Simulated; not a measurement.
# Angle-resolved view of bilayer SiS2, part 3 of 3

Aim: the bands that angle-resolved photoemission would see on bilayer SiS2, and the vacuum level.

DFT, PBEsol, plane-wave PAW, default files, scalar-relativistic.

So far, gap on the k-mesh (eV): step 3 (relaxing the atoms) 2.98; step 4 (layer-resolved bands, DOS and potential) 2.93.

### Step 5. Before relaxation

The unrelaxed cell shows how much of the result comes from relaxation.

The input, input.yaml:

```yaml
crystal:
  lattice:
    - [7.94685621, 0.0, 0.0]
    - [0.0, 5.879571175, 0.0]
    - [0.0, 0.0, 24.2503098854]
  atoms:
    - { symbol: S, position: [0.35356499, 0.388396521, 0.690725602] }
    - { symbol: S, position: [0.14643501, 0.888396521, 0.690725602] }
    - { symbol: S, position: [0.89677765, 0.424160435, 0.685359707] }
    - { symbol: S, position: [0.60322235, 0.924160435, 0.685359707] }
    - { symbol: Si, position: [0.13546906, 0.550192094, 0.658434134] }
    - { symbol: Si, position: [0.36453094, 0.050192094, 0.658434134] }
    - { symbol: Si, position: [0.63546906, 0.887012032, 0.598516608] }
    - { symbol: Si, position: [0.86453094, 0.387012032, 0.598516608] }
    - { symbol: S, position: [0.39677765, 0.013043691, 0.571591035] }
    - { symbol: S, position: [0.10322235, 0.513043691, 0.571591035] }
    - { symbol: S, position: [0.85356499, 0.048807605, 0.56622514] }
    - { symbol: S, position: [0.64643501, 0.548807605, 0.56622514] }
    - { symbol: S, position: [0.35356499, 0.65409549, 0.43377486] }
    - { symbol: S, position: [0.14643501, 0.15409549, 0.43377486] }
    - { symbol: S, position: [0.89677765, 0.689859403, 0.428408965] }
    - { symbol: S, position: [0.60322235, 0.189859403, 0.428408965] }
    - { symbol: Si, position: [0.13546906, 0.815891063, 0.401483392] }
    - { symbol: Si, position: [0.36453094, 0.315891063, 0.401483392] }
    - { symbol: Si, position: [0.63546906, 0.152711, 0.341565866] }
    - { symbol: Si, position: [0.86453094, 0.652711, 0.341565866] }
    - { symbol: S, position: [0.39677765, 0.27874266, 0.314640293] }
    - { symbol: S, position: [0.10322235, 0.77874266, 0.314640293] }
    - { symbol: S, position: [0.85356499, 0.314506573, 0.309274398] }
    - { symbol: S, position: [0.64643501, 0.814506573, 0.309274398] }
kpoints:
  mp_grid: { grid: [4, 6, 1] }
scf:
  occupations: { method: fermi_dirac, width: 0.02 }
  n_extra_bands: 30
hamiltonian:
  xc: pbesol
  pseudopotentials: { kind: paw }
output:
  forces: true
  write_potential: true
  volumetric_format: []
  dos:
    projected:
      site_lists:
        layer_1: [2, 3, 0, 1]
        layer_2: [4, 5]
        layer_3: [6, 7]
        other_layers: [8, 9, 10, 11, 12, 13, 14, 15, 16, 17, 18, 19, 20, 21, 22, 23]
    de: 0.05
    e_range: [-30, 12]
    method: { smearing: { sigma: 0.12, scheme: gaussian } }
  eigenstates:
    kpoints:
      - [0.5, 0.0, 0.0]
      - [0.4375, 0.0, 0.0]
      - [0.375, 0.0, 0.0]
      - [0.3125, 0.0, 0.0]
      - [0.25, 0.0, 0.0]
      - [0.1875, 0.0, 0.0]
      # [... 28 more points ...]
      - [0.5, 0.1, 0.0]
      - [0.5, 0.05, 0.0]
    e_range: [-8.0, 6.0]
    unfold:
      supercell_matrix: [[1, 0, 0], [0, 1, 0], [0, 0, 1]]
      layers:
        axis: 3
        edges: [0.144328, 0.414945, 0.415045, 0.584952, 0.585052, 0.85567]
```

Launch:

```
$ dft run input.yaml --threads 8 --pin off --max-ram 20480MiB --backend cpu --events-out ev --progress --plain --runs-dir out
```

The job ended after 38 s (8 threads of AMD EPYC 7B13 (Zen 3), shared host; peak memory 5.7 GiB; 5 min of CPU time).

This step gave:

```yaml
free_energy: -19146.0782 eV
fermi_energy: -0.1743 eV
gap_on_the_k_mesh: 3.325 eV
share_of_occupied_states_in_no_projected_shell: 0.0162 of the occupied states in the window
ionisation_potential_upper_face: 6.565 eV
upper_vacuum_level_less_the_lowest_empty_level_kohn_sham_affinity: 3.291 eV
ionisation_potential_lower_face: 6.565 eV
gap_on_the_path: 3.274 eV
```

A(k,E), total over k along the path and E. Zero: valence-band maximum.

Ten even steps from '0' (0.1 eV⁻¹) to '9' (18.3 eV⁻¹), each cell a mean:
```
6666555665455566655554566776663333466
5433334444455444433334321100123457545
3456533323323232333333444433554212333
3322234444444333233333356687555666433
0001121111112233443333310000000000000
0000000000000000000000000000000000000
0000000000000000000000000000000000000
0000000000000000000000000000000000000
0000000000000000000000000000000000000
0000000000000000000000000000000000000
0000000110000000111122233334443222100
6777777777899999887777654444544556666
4455555444443332222223345555554433344
8787765545545456677765543222346688778
2222345666666554444445567777654333222
3333322122211234333333333333333333333
1111000000012233343333320000011222211
6655555555434433334444457666766544566
2334555556554343333333333333333333322
2221110000001111000000000000000111222
2223333222221111000000000000123333332
0000000000111212234433333333210000000
```
Columns: k along the path (Å⁻¹) from 0 to 1.86; rows upwards: E (eV) from -6.03 to 5.78.

Peaks of A(k,E) at the labelled points: for each region the eleven nearest the zero at most, each over 6 % of that point's highest, and the highest may be left out; weight and spread sum the levels within three half widths or 0.3 eV, so near peaks share levels. Peaks of the spectral function, the first 40 of 132 rows:

```
point  weight on  E (eV)  A (1/eV)  weight near the peak  rms spread of levels (eV)
    X      total   -3.79     19.81                     4                      0.029
    X      total   -3.43     24.15                     4                      0.013
    X      total   -2.77      16.5                     4                      0.043
    X      total   -2.69     16.23                     4                      0.043
    X      total   -1.87     14.41                     4                      0.097
    X      total   -1.67     16.18                     8                      0.166
    X      total   -1.53     18.48                    10                      0.145
    X      total   -1.41     22.93                    10                      0.145
    X      total   -1.25     16.74                     8                      0.103
    X      total   -0.67     32.91                     8                       0.05
    X      total   -0.21     22.61                     4                       0.02
    X        top   -3.81     6.735                 1.358                      0.029
    X        top   -3.43     8.512                 1.407                      0.013
    X        top   -2.77     5.532                 1.365                      0.043
    X        top   -2.69     5.652                 1.365                      0.043
    X        top   -1.87     4.814                 1.329                      0.097
    X        top   -1.67     5.382                 2.738                      0.166
    X        top   -1.53     6.374                 3.288                      0.144
    X        top   -1.41     7.577                 3.288                      0.144
    X        top   -1.25      5.33                 2.627                      0.104
    X        top   -0.67      11.2                 2.682                      0.049
    X        top   -0.21     7.337                 1.295                       0.02
    X     middle   -3.79     6.341                 1.281                      0.029
    X     middle   -3.45     7.124                 1.184                      0.013
    X     middle   -2.77     5.429                 1.267                      0.043
    X     middle   -2.71     4.932                 1.267                      0.043
    X     middle   -1.87     4.777                  1.34                      0.097
    X     middle   -1.67     5.413                  2.52                      0.165
    X     middle   -1.53     5.722                 3.418                      0.147
    X     middle   -1.37     8.223                 2.741                      0.101
    X     middle   -1.25     6.072                 2.741                      0.101
    X     middle   -0.67     10.48                 2.631                      0.052
    X     middle   -0.21     7.917                 1.407                       0.02
    Γ      total   -2.35     13.81                     4                      0.105
    Γ      total   -2.19     10.89                     7                      0.137
    Γ      total   -2.03     20.92                     7                      0.144
    Γ      total   -1.83     11.31                     8                      0.171
    Γ      total   -1.71     13.59                     7                      0.193
    Γ      total   -1.43     14.98                     5                      0.143
    Γ      total   -1.31     9.131                     3                      0.061
```

The planar mean, electrostatic potential oscillates, so the rows of the table below give means over windows of 1 Å about each position, cut where the curve ends. Its maxima inside the range that stand out by 2 % of the span (Å: eV): 9.0: 0.696, 12.1: 6.21, 15.2: 0.696. Its minima: 7.9: -6.43, 10.1: -6.48, 14.1: -6.48, 16.3: -6.43.

From the valence-band maximum. Planar mean, electrostatic potential against z; means over each step:

```
z (Å)  planar mean, electrostatic potential (eV)
    0                                       6.56
    1                                       6.56
    2                                       6.56
    3                                       6.56
    4                                       6.56
    5                                       6.55
    6                                       6.12
    7                                      0.187
    8                                      -5.03
    9                                     -0.329
   10                                      -4.98
   11                                     0.0134
   12                                       5.93
   13                                       2.38
   14                                      -5.25
   15                                     -0.789
   16                                      -3.93
   17                                      -2.27
   18                                       5.59
   19                                       6.52
   20                                       6.56
   21                                       6.56
   22                                       6.56
   23                                       6.56
   24                                       6.56
```

Levels are drawn here with a half width of 0.05 eV, so heights of A(k,E) don't compare between steps with other widths.

Side by side:

```
                                                                quantity  this run  base run  difference
                                   ionisation potential, upper face (eV)    6.5649    6.3897       0.175
upper vacuum level less the lowest empty level (Kohn–Sham affinity) (eV)    3.2909    3.4584      -0.168
                                                  gap on the k-mesh (eV)    3.3253    2.9312       0.394
```

The two runs differ clearly in the gap on the k-mesh: 3.33 eV against 2.93 eV.

### Step 6. What came out

| Item | Value |
| --- | --- |
| ionisation potential | 6.39 eV |
| electron affinity (Kohn–Sham) | 3.46 eV |

In words: The valence top of bilayer SiS2 lies 6.39 eV below the vacuum and the lowest empty level 3.46 eV. At 21.2 eV the valence spectrum has its highest listed peaks within 10.2 eV at 0.5 eV (S 3p), 1.9 eV (S 3p) and 3.7 eV (S 3p). At 1486.7 eV the valence spectrum has its highest listed peaks within 13 eV at 0.5 eV (S 3p), 2.0 eV (S 3p), 3.9 eV (S 3p), 5.7 eV (S 3s) and 12.0 eV (S 3s). The shell named is the one with most of the intensity, cross sections included, not always the one with most states there. In the main run, from 1486.7 eV towards hard X-rays the S 3s share grows by 21 points, as its cross section falls more slowly with photon energy than those of the shells it gains on. With the starting cell and positions, the ionisation potential moves from 6.39 to 6.56 eV. The structure comes from a computed Materials Project entry, not from a measurement. Where the k-mesh misses a band edge that the path finds, ionisation potential and affinity are moved to the path's edges (step: before relaxation). The affinity uses the Kohn–Sham gap, which is too small, so the true affinity is lower and the true ionisation potential usually higher.

[Logs are printed without paths, hosts, clocks, repeated set-up lines and the standing remarks that a program may print on its own settings, such as how far it seeks lower states.]

[Hosts, paths, dates, database ids (printed as entryN), source tags and the programs' standing remarks are cut or masked in the printed files.]

[Maps of the electrostatic potential energy from the program leave out the sawtooth potential of an applied field or a dipole correction, so their vacuum need not be flat; work functions include it.]
